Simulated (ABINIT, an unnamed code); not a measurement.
# MgO (P6_3/mmc): one GW calculation in two programs, part 2 of 2

Wanted: a cross-check of GW on MgO (P6_3/mmc) between programs and kinds of potentials.

ABINIT 10.8.3 and the unnamed code; LDA and many-body steps on it, plane waves. Known limits of the many-body steps: not at the basis limit; coarse k mesh.

So far. Step 3 (Screening, 3×3×4 mesh, 45 bands, screening to 114.3 eV): Local fields lower ε∞ by 6 %. On a Γ-centred mesh this coarse the value itself is usually too large, while a short band sum pulls it down. Step 4 (ABINIT, norm-conserving, Godby-Needs plasmon pole): The gap on the mesh goes from 3.37 eV to 5.53 eV, a correction of +2.16 eV.

## (6) ABINIT, norm-conserving, contour deformation

This step: G0W0 on LDA, plane waves, norm-conserving pseudopotentials.

Input file run.abi:

```
acell 3*1.0 Angstrom
rprim 
  3.486377862706 0.000000000024 0.000000000000
  -1.743188931373 3.019291796283 0.000000000000
  0.000000000000 0.000000000000 4.178041220000
ntypat 2
znucl 12 8
natom 4
typat 1 1 2 2
xred 
  0.666666666667 0.333333333333 0.750000000000
  0.333333333333 0.666666666667 0.250000000000
  0.666666666667 0.333333333333 0.250000000000
  0.333333333333 0.666666666667 0.750000000000
pp_dirpath "pseudos"
pseudos "Mg.upf, O.upf"
ecut 38
ngkpt 3 3 4
nshiftk 1
shiftk 0 0 0
kptopt 1
chksymbreak 0
istwfk *1
occopt 1
irdwfk 1
optdriver 4
nband 45
gwcalctyp 2
ecutsigx 38
symsigma 1
nkptgw 1
kptgw 
  0.0000000000 0.0000000000 0.0000000000
bdgw 
  14 18
ecuteps 4.2
irdscr 1
indata_prefix "in"
outdata_prefix "out"
tmpdata_prefix "tmp"
```

The run is started by

```console
> OMP_NUM_THREADS=1 mpirun -n 4 abinit run.abi > log
```

Numbers of over 12 decimals in the logs are rounded to 6 here.

Output:

```text
.Version 10.8.3 of ABINIT. v10.8.2 released Aug 2026.

 Symmetries : space group P6_3/m m c (#194); Bravais hP (primitive hexag.)
[... echo of the input left out ...]
== DATASET  1 ==================================================================
-   mpi_nproc: 4, omp_nthreads: 1 (-1 if OMP is not activated)

--- !DatasetInfo
iteration_state: {dtset: 1, }
dimensions: {natom: 4, nkpt: 9, mband: 45, nsppol: 1, nspinor: 1, nspden: 1, mpw: 3333, }
cutoff_energies: {ecut:  38.0, pawecutdg:  -1.0, }
electrons: {nelect:   3.20000000E+01, charge:   0.00000000E+00, occopt:   1.00000000E+00, tsmear:   1.00000000E-02, }

 SIGMA: Calculation of the GW corrections

 Based on a program developped by R.W. Godby, V. Olevano, G. Onida, and L. Reining.
 Incorporated in ABINIT by V. Olevano, G.-M. Rignanese, and M. Torrent.
.Using double precision arithmetic ; gwpc =  8

[... cell and pseudopotentials left out ...]
--------------------------------------------------------------------------------

 ==== K-mesh for the wavefunctions ====
 Number of points in the irreducible wedge :     9
[... list of points left out ...]
 Together with 24 symmetry operations and time-reversal symmetry
 yields    36 points in the full Brillouin Zone.

 ==== Q-mesh for screening function ====
 Number of points in the irreducible wedge :     9
[... list of points left out ...]
 Together with 24 symmetry operations and time-reversal symmetry
 yields    36 points in the full Brillouin Zone.

 vcoul_init : cutoff-mode = AUXILIARY_FUNCTION
 q-points for optical limit:   1
     1)      0.000010    0.000020    0.000030
 setmesh: FFT mesh size selected  =    36x   36x   48
          total number of points  =        62208

 Number of electrons calculated from density =   32.0000; Expected =   32.0000
[...]
number of symmetry operations                      24
 number of k-points in BZ                           36
 number of q-points in BZ                           36
 number of frequencies for dSigma/dE                 9
 frequency step for dSigma/dE [eV]                0.25
 number of omega for Sigma on real axis              0
 max omega for Sigma on real axis  [eV]           0.00
 zcut for avoiding poles [eV]                     0.10

 EPSILON^-1 parameters (SCR file):
 dimension of the eps^-1 matrix on file            109
 dimension of the eps^-1 matrix used               109
 number of plane-waves for wavefunctions          3327
 number of bands                                    45
 number of q-points in IBZ                           9
 number of frequencies                              24
 number of real frequencies                         16
 number of imag frequencies                          8

 matrix elements of self-energy operator (all in [eV])

 Perturbative Calculation

--- !SelfEnergy_ee
iteration_state: {dtset: 1, }
kpoint     : [   0.000,    0.000,    0.000, ]
spin       : 1
KS_gap     :    3.366
QP_gap     :    5.515
Delta_QP_KS:    2.148
data: !SigmaeeData |
     Band     E0 <VxcDFT>   SigX SigC(E0)      Z dSigC/dE  Sig(E)    E-E0       E
       14   2.123 -18.920 -24.451   4.466   0.767  -0.303 -19.738  -0.817   1.305
       14   0.000   0.000   0.000   0.000   0.000   0.000   0.000   0.000   0.000
       15   2.123 -18.920 -24.451   4.466   0.767  -0.303 -19.738  -0.817   1.305
[...]
18  12.186 -10.863  -5.032  -3.405   0.831  -0.203  -8.846   2.017  14.203
       18   0.000   0.000   0.000  -0.004   0.000   0.000  -0.004  -0.004  -0.004

== END DATASET(S) ==============================================================
================================================================================

 -outvars: echo values of variables after computation  --------
           etotal      0.0000000000E+00
            nband          45
             nkpt           9
          spgroup         194
 [... the other variables as echoed above ...]

 Calculation completed.
```

This step gave:

* G0W0 gap on the points computed: 5.515 eV
* starting gap on the mesh: 3.366 eV
* k of the valence top: 0, 0, 0
* k of the conduction bottom: 0, 0, 0
* Z at the valence top: 0.776
* Z at the conduction bottom: 0.838
* least direct G0W0 gap on the computed points: 5.515 eV

Against G0W0 in ABINIT (3×3×4 mesh, 45 bands, screening to 114.3 eV, Godby-Needs plasmon pole), the gap moves by −0.014 eV.

## (7) the unnamed code, norm-conserving, Godby-Needs plasmon pole

This step: unnamed code; G0W0 on LDA, plane waves, norm-conserving pseudopotentials.

Now the one-shot GW correction: screening in the RPA, then the self-energy of the levels asked for.

Input file input.yaml:

```yaml
crystal:
  lattice:
    - [3.4863778627, 0.0, 0.0]
    - [-1.7431889314, 3.0192917963, 0.0]
    - [0.0, 0.0, 4.17804122]
  atoms:
    - { symbol: Mg, position: [0.6666666667, 0.3333333333, 0.75] }
    - { symbol: Mg, position: [0.3333333333, 0.6666666667, 0.25] }
    - { symbol: O, position: [0.6666666667, 0.3333333333, 0.25] }
    - { symbol: O, position: [0.3333333333, 0.6666666667, 0.75] }
kpoints:
  mp_grid: { grid: [3, 3, 4] }
hamiltonian:
  xc: lda
  pseudopotentials: { kind: nc, accuracy: standard }
scf:
  occupations: { method: fixed }
gw:
  n_empty_bands: 29
  ecut_chi: 114.29
  qp_bands: [v2, c2]
  qp_kpoints: [[0.0, 0.0, 0.0]]
  screening: { model: godby_needs }
  pair_densities: pseudo
  plasmon_pole_fit_frequency: 31.6742
basis:
  ecutwfc: 1034.03
```

The run is started by

```console
> dft run input.yaml --threads 4 --pin off --max-ram 5529MiB --backend cpu --events-out ev --progress --plain --runs-dir out
```

Output:

```text
Warning: basis.ecutwfc = 1034.03 eV is below the records' recommended 1142.878222 eV, and the density's cutoff is lower with it unless basis.ecutrho_ratio is high enough to keep the records' density cutoff: compare with a run at a higher cutoff
Engine: dft, aarch64-unknown-linux-gnu
Pseudopotentials: kind: nc
Pseudopotential: Mg, nc, valence charge 10, recommended cutoff 1142.878222 eV (normal), Mg.nc.paw (PseudoDojo's, or run here from an input of PseudoDojo's; its table is named by hamiltonian.pseudopotentials.accuracy)
Pseudopotential: O, nc, valence charge 6, recommended cutoff 1142.878222 eV (normal), O.nc.paw (PseudoDojo's, or run here from an input of PseudoDojo's; its table is named by hamiltonian.pseudopotentials.accuracy)
Functional definition: SPW92
  exchange = slater_x
  correlation = pw_c
Crystal: 4 atoms, lattice volume = 43.980 Å³
Basis set: ecut = 1034.03 eV, 3327 PW (Γ)
Bands: 20, of which v1, the nominal top of the filled ones, is band 16 counted from 1 (15 counted from 0)
Symmetry: 24 space group operations
Space group: P63/mmc (ITA 194), of the structure as read, at distance tolerance 3.5e-5 Å
k-points: 9 of 36
Non-local potential: Mg, projectors of the file, l = 0: 2, l = 1: 2
Non-local potential: O, projectors of the file, l = 0: 2, l = 1: 2, l = 2: 1
Initial density: superposition of atomic densities (chi_scale 0.1, normalization cell, long waves kept (reshape's long-wave potential 0.00 eV rms))
Initial wavefunctions: pseudopotential atomic-orbital guess
Functional: x = slater, c = lda
SCF iter   1: F=—  HF=-4132.315077 eV  |F-HF|=—  |Δ(HF+E_count)|=         —  Δρ=8.94e-2  dr2=2.11e0  ethr=3.10e-3  ⟨swp⟩=5.1  Hψ=763  notcnv=0  defer=18
preconditioner: auto → Resta (q_TF=auto, 2.587 Å⁻¹)  ε∞=3.2  [insulator: Δε(μ)=3.915 eV  Ē_g=15.038 eV  n_scr=20 (ndim 8)  ℏωp=22.4 eV  f_vac=0.000  ε∞_Penn≈3.2]
SCF iter   2: F=—  HF=-4131.545207 eV  |F-HF|=—  |Δ(HF+E_count)|=   7.70e-1  Δρ=4.09e-2  dr2=5.66e-1  ethr=3.10e-3  ⟨swp⟩=2.8  Hψ=388  notcnv=0  defer=18
SCF iter   3: F=—  HF=-4131.303010 eV  |F-HF|=—  |Δ(HF+E_count)|=   2.42e-1  Δρ=1.05e-2  dr2=5.11e-2  ethr=1.77e-3  ⟨swp⟩=2.2  Hψ=312  notcnv=0  defer=18
SCF iter   4: F=—  HF=-4131.292515 eV  |F-HF|=—  |Δ(HF+E_count)|=   1.05e-2  Δρ=5.24e-3  dr2=8.35e-3  ethr=1.60e-4  ⟨swp⟩=2.0  Hψ=262  notcnv=0  defer=18
SCF iter   5: F=—  HF=-4131.290767 eV  |F-HF|=—  |Δ(HF+E_count)|=   1.75e-3  Δρ=1.06e-3  dr2=2.55e-4  ethr=2.61e-5  ⟨swp⟩=2.0  Hψ=268  notcnv=0  defer=18
SCF iter   6: F=—  HF=-4131.290877 eV  |F-HF|=—  |Δ(HF+E_count)|=   1.10e-4  Δρ=1.07e-4  dr2=1.71e-6  ethr=7.96e-7  ⟨swp⟩=2.2  Hψ=238  notcnv=0  defer=18
SCF iter   7: F=-4131.290879 eV  HF=-4131.290879 eV  |F-HF|=3.81e-8  |Δ(HF+E_count)|=   1.38e-6  Δρ=1.35e-5  dr2=4.03e-8  ethr=3.13e-10  ⟨swp⟩=4.4  Hψ=817  notcnv=0
SCF 1 converged in 7 iterations: F = -4131.290879 eV  dr2 = 4.03e-8
NSCF: frozen V_eff on 9 k-points
G₀W₀ screening: q 1/9
[... further progress lines ...]
NSCF: frozen V_eff on 1 k-points
NSCF: frozen V_eff on 1 k-points
SCF converged after 7 iterations
Free energy (F): -4131.290879 eV
Harris-Foulkes:  -4131.290879 eV  (|F-HF|=3.81e-8)
Internal energy: -4131.290879 eV  (E = F + TS)
E sigma→0 (E₀):  -4131.290879 eV
Fermi energy:    5.770248 eV
--- Per-component energies (eV) ---
  E_band       = -654.495807
  E_kinetic    = 2456.135776
  E_local      = -3785.335769  (includes V_loc(G=0)·N_el)
  E_nonlocal   = -1138.830259
  E_hartree    = 1312.564744
  E_xc         = -648.978906
  E_vxc        = -811.593255  (∫ρ·V_xc dr)
  E_ewald      = -2326.846465
  E_smearing   = -0.000000  (= −TS)
  E_closure    = -0.000000  (closes the sum)
  Σ components = -4131.290879   (vs F -4131.290879, Δ=0.00e0)
--- Band table (eV; the first three rows and the last of 9) ---
  k-point 0: bands = [... 12 lower, 4.0353, 4.9749, 4.9749, 5.7702, 9.1328, 15.0317, 17.8384, 18.0781]
  k-point 1: bands = [... 12 lower, 4.1636, 4.7827, 4.8282, 4.8282, 10.2077, 14.0584, 17.9548, 17.9548]
  k-point 2: bands = [... 12 lower, 4.4865, 4.4865, 4.4865, 4.4865, 12.1309, 12.1309, 18.4359, 18.4359]
  k-point 8: bands = [... 12 lower, 3.2686, 3.2686, 5.3973, 5.3973, 13.7757, 13.7757, 16.4868, 16.4868]
--- G₀W₀: ω_p = 31.6742 eV, 36 q-points, 29 empty bands' worth ---
  eigenvalues of the whole cell's RPA ε∞ on this k-mesh (on a slab, of 1 + 4πα/V) = 3.0152, 3.0269, 3.0269; static W/v taken at q = 0 is 0.330465
  GN-PPA: 127410/527947 pairs with Re ω̃² < 0 across q-mesh
  bands read: the sum over 45 bands ends inside a degenerate multiplet in 3 slots, whose members it reads at an even weight; the widest, k=2: bands 43 to 46 (counted from 1) at 3/4 each
    ik  band        ε_KS         Σx   Σc(E_QP)       V_xc       Z   E_QP_lin       E_QP  E_QP is
     0    15      4.9749   -24.7981     4.8663   -18.9171  0.7965     3.9528     3.9601  root
     0    16      5.7702   -25.5561     4.7892   -19.9246  0.7989     4.9235     4.9280  root
     0    17      9.1328    -6.8971    -3.1110   -11.3752  0.8544    10.5081    10.4999  root
     0    18     15.0317    -5.0345    -3.8717   -10.8641  0.8603    17.0107    16.9895  root
```

Wall time 2.7 s (4 threads); peak memory 0.31 GiB; 8 s of CPU time.

In the SCF lines HF is the Harris–Foulkes energy and dr2 the Hartree energy of the density residual, in eV; the loop may stop once dr2 is under the threshold and the program's other checks hold. Hψ counts applications of the Hamiltonian.

Numbers from this step:

| Item | Value |
| --- | --- |
| G0W0 gap on the points computed | 5.572 eV |
| starting gap on the mesh | 3.363 eV |
| Z at the valence top | 0.7989 |
| Z at the conduction bottom | 0.8544 |
| k of the valence top | 0, 0, 0 |
| k of the conduction bottom | 0, 0, 0 |
| gap by the linearised equation | 5.585 eV |

Against G0W0 in ABINIT (3×3×4 mesh, 45 bands, screening to 114.3 eV, Godby-Needs plasmon pole), the gap moves by +0.043 eV.

## (8) the unnamed code, PAW, contour deformation

This step: G0W0 on LDA, plane waves, PAW.

Changes to input.yaml since step 7:

```diff
@@ -14,3 +14,2 @@
   xc: lda
-  pseudopotentials: { kind: nc, accuracy: standard }
 scf:
@@ -22,6 +21,2 @@
   qp_kpoints: [[0.0, 0.0, 0.0]]
-  screening: { model: godby_needs }
-  pair_densities: pseudo
-  plasmon_pole_fit_frequency: 31.6742
-basis:
-  ecutwfc: 1034.03
+  screening: { model: contour_deformation }
```

Output:

```text
[...]
Crystal: 4 atoms, lattice volume = 43.980 Å³
Basis set: ecut = 420 eV, 823 PW (Γ)
Bands: 20, of which v1, the nominal top of the filled ones, is band 16 counted from 1 (15 counted from 0)
Symmetry: 24 space group operations
[...]
k-points: 9 of 36
[...]
SCF iter   1: F=—  HF=-4919.822084 eV  |F-HF|=—  |Δ(HF+E_count)|=         —  Δρ=1.62e-2  dr2=9.51e-2  ethr=1.77e-3  ⟨swp⟩=4.7  Hψ=742  notcnv=0  defer=17
[...]
SCF iter   6: F=-4919.787654 eV  HF=-4919.787654 eV  |F-HF|=8.28e-11  |Δ(HF+E_count)|=   7.63e-8  Δρ=2.95e-6  dr2=2.32e-9  ethr=3.13e-10  ⟨swp⟩=4.8  Hψ=575  notcnv=0
SCF 1 converged in 6 iterations: F = -4919.787654 eV  dr2 = 2.32e-9
[...]
NSCF: frozen V_eff on 9 k-points
G₀W₀ screening: q 1/9
[... further progress lines ...]
[...]
SCF converged after 6 iterations
Free energy (F): -4919.787654 eV
[...]
Internal energy: -4919.787654 eV  (E = F + TS)
E sigma→0 (E₀):  -4919.787654 eV
Fermi energy:    5.832415 eV
[...]
--- Band table (eV; the first three rows and the last of 9) ---
  k-point 0: bands = [... 12 lower, 4.0860, 5.0258, 5.0258, 5.8324, 9.1663, 15.0711, 17.8996, 18.1062]
  k-point 1: bands = [... 12 lower, 4.2129, 4.8341, 4.8776, 4.8776, 10.2468, 14.1014, 17.9814, 17.9814]
  k-point 2: bands = [... 12 lower, 4.5351, 4.5351, 4.5351, 4.5351, 12.1722, 12.1722, 18.4662, 18.4662]
  k-point 8: bands = [... 12 lower, 3.3206, 3.3206, 5.4495, 5.4495, 13.8124, 13.8124, 16.5198, 16.5198]
--- G₀W₀: contour deformation, 6 samples at zero and on the imaginary axis and 2 off it, 36 q-points, 29 empty bands' worth ---
[...]
0    15      5.0258   -25.5099     4.8336   -19.9228  0.7691     4.2640     4.2722  root
     0    16      5.8324   -26.4049     4.7307   -21.0870  0.7749     5.2409     5.2453  root
     0    17      9.1663    -7.6882    -3.1373   -12.2638  0.8383    10.6252    10.6046  root
     0    18     15.0711    -5.7093    -3.9624   -11.5710  0.8353    17.0289    16.9704  root
```

It took 1.4 s on 4 threads; peak memory 0.26 GiB.

This step gave:

| Quantity | Value |
| --- | --- |
| G0W0 gap on the points computed | 5.359 eV |
| starting gap on the mesh | 3.334 eV |
| Z at the valence top | 0.7749 |
| Z at the conduction bottom | 0.8383 |
| k of the valence top | 0, 0, 0 |
| k of the conduction bottom | 0, 0, 0 |
| gap by the linearised equation | 5.384 eV |

Against G0W0 in ABINIT (3×3×4 mesh, 45 bands, screening to 114.3 eV, contour deformation), the gap moves by −0.156 eV.

## (9) the unnamed code, norm-conserving, contour deformation

This step: G0W0 on LDA, plane waves, norm-conserving pseudopotentials.

Changes to input.yaml since step 8:

```diff
@@ -14,2 +14,3 @@
   xc: lda
+  pseudopotentials: { kind: nc, accuracy: standard }
 scf:
@@ -22 +23,4 @@
   screening: { model: contour_deformation }
+  pair_densities: pseudo
+basis:
+  ecutwfc: 1034.03
```

Output:

```text
[...]
Crystal: 4 atoms, lattice volume = 43.980 Å³
Basis set: ecut = 1034.03 eV, 3327 PW (Γ)
Bands: 20, of which v1, the nominal top of the filled ones, is band 16 counted from 1 (15 counted from 0)
Symmetry: 24 space group operations
[...]
k-points: 9 of 36
[...]
k-point 8: bands = [... 12 lower, 3.2686, 3.2686, 5.3973, 5.3973, 13.7757, 13.7757, 16.4868, 16.4868]
[...]
0    15      4.9749   -24.7981     4.8989   -18.9171  0.7701     3.9783     3.9927  root
     0    16      5.7702   -25.5561     4.7954   -19.9246  0.7760     4.9250     4.9342  root
     0    17      9.1328    -6.8971    -3.1210   -11.3752  0.8380    10.5078    10.4899  root
     0    18     15.0317    -5.0345    -3.9440   -10.8641  0.8359    16.9742    16.9173  root
[key lines of the parts left out:]
SCF converged after 7 iterations
Free energy (F): -4131.290879 eV
Fermi energy:    5.770248 eV
```

Wall time 2.3 s (4 threads); peak memory 0.31 GiB; 7.9 s of CPU time.

Numbers from this step:

| Quantity | Value |
| --- | --- |
| G0W0 gap on the points computed | 5.556 eV |
| starting gap on the mesh | 3.363 eV |
| k of the valence top | 0, 0, 0 |
| k of the conduction bottom | 0, 0, 0 |
| gap by the linearised equation | 5.583 eV |

Against G0W0 in ABINIT (3×3×4 mesh, 45 bands, screening to 114.3 eV, contour deformation), the gap moves by +0.041 eV.

## (10) The runs together

Times are wall times on the hardware named with each run, good to a factor of about two.

| run | mesh | bands | screening cutoff (eV) | DFT gap (eV) | gap on the mesh (eV) | direct (eV) | ε∞ used | time |
| --- | --- | --- | --- | --- | --- | --- | --- | --- |
| ABINIT, norm-conserving, Godby-Needs plasmon pole | 3×3×4 | 45 | 114.3 | 3.366 | 5.529 | 5.529 | 2.98 | - |
| ABINIT, norm-conserving, contour deformation | 3×3×4 | 45 | 114.3 | 3.366 | 5.515 | 5.515 | 2.99 | - |
| unnamed code, norm-conserving, Godby-Needs plasmon pole | 3×3×4 | 45 | 114.29 | 3.363 | 5.572 | - | 3.02 | 2.7 s |
| unnamed code, PAW, contour deformation | 3×3×4 | 45 | 114.29 | 3.334 | 5.359 | - | 3.04 | 1.4 s |
| unnamed code, norm-conserving, contour deformation | 3×3×4 | 45 | 114.29 | 3.363 | 5.556 | - | 3.02 | 2.3 s |

## (11) Results

| Quantity | Value |
| --- | --- |
| ABINIT, norm-conserving, Godby-Needs plasmon pole | 5.529 eV |
| ABINIT, norm-conserving, contour deformation | 5.515 eV |
| unnamed code, norm-conserving, Godby-Needs plasmon pole | 5.572 eV |
| unnamed code, PAW, contour deformation | 5.359 eV |
| unnamed code, norm-conserving, contour deformation | 5.556 eV |
| known limits | not at the basis limit; coarse k mesh |

In words: unnamed code, norm-conserving, Godby-Needs plasmon pole lies +0.043 eV from ABINIT, norm-conserving, Godby-Needs plasmon pole; the starts differ by −0.004 eV and the shifts by +0.047 eV. The unnamed code solves the quasiparticle equation for its root while ABINIT linearises it; linearised, the unnamed code gives 5.585 eV, +0.056 eV from ABINIT. The unnamed code, PAW, contour deformation lies −0.156 eV from ABINIT, norm-conserving, contour deformation; the starts differ by −0.033 eV and the shifts by −0.123 eV. The unnamed code solves the quasiparticle equation for its root while ABINIT linearises it; linearised, the unnamed code gives 5.384 eV, −0.131 eV from ABINIT. The unnamed code, norm-conserving, contour deformation lies +0.041 eV from ABINIT, norm-conserving, contour deformation; the starts differ by −0.004 eV and the shifts by +0.044 eV. The unnamed code solves the quasiparticle equation for its root while ABINIT linearises it; linearised, the unnamed code gives 5.583 eV, +0.068 eV from ABINIT. Rows with PAW differ in potentials and in the treatment of core-valence exchange; only pairs with norm-conserving files and the same frequency model test the programs themselves. The unnamed code builds its density on the GW mesh itself and its time holds the whole chain; ABINIT read a density from a denser mesh. Bands and cutoff are finite, so the gap is not at the basis limit. The miss can reach some tenths of an eV and take either sign; the mesh is an error of its own. In the G0W0 runs levels were corrected at 1 k point alone, so a gap called «on the mesh» is the least over those, and an edge elsewhere would be missed. The 3×3×4 mesh is coarse for this cell (its supercell is 10 Å along the shortest edge). The RPA ε∞ on it, from the LDA start, is 3.02 and 3.03; such meshes misread the long-range screening, most where the gap is narrow.

[Paths, hosts, dates, memory and timing lines, banners, echoed tables and standing remarks are left out of the program output.]

[Logs are printed without paths, hosts, clocks, repeated set-up lines and the standing remarks that a program may print on its own settings, such as how far it seeks lower states.]

[Runs of the session that timed out or met a known fault of the program may be left out.]

[Hosts, paths, dates, database ids (printed as entryN), source tags and the programs' standing remarks are cut or masked in the printed files.]

[G0W0 gaps are taken among the corrected bands and points alone; a level outside them can change the order at an edge.]

[Where the unnamed code stands beside ABINIT at settings called matched, ABINIT's density can come from a denser mesh and the files from another edition; pairs whose starting gaps differed by over 0.03 eV were left out, so agreement reads better than it is.]
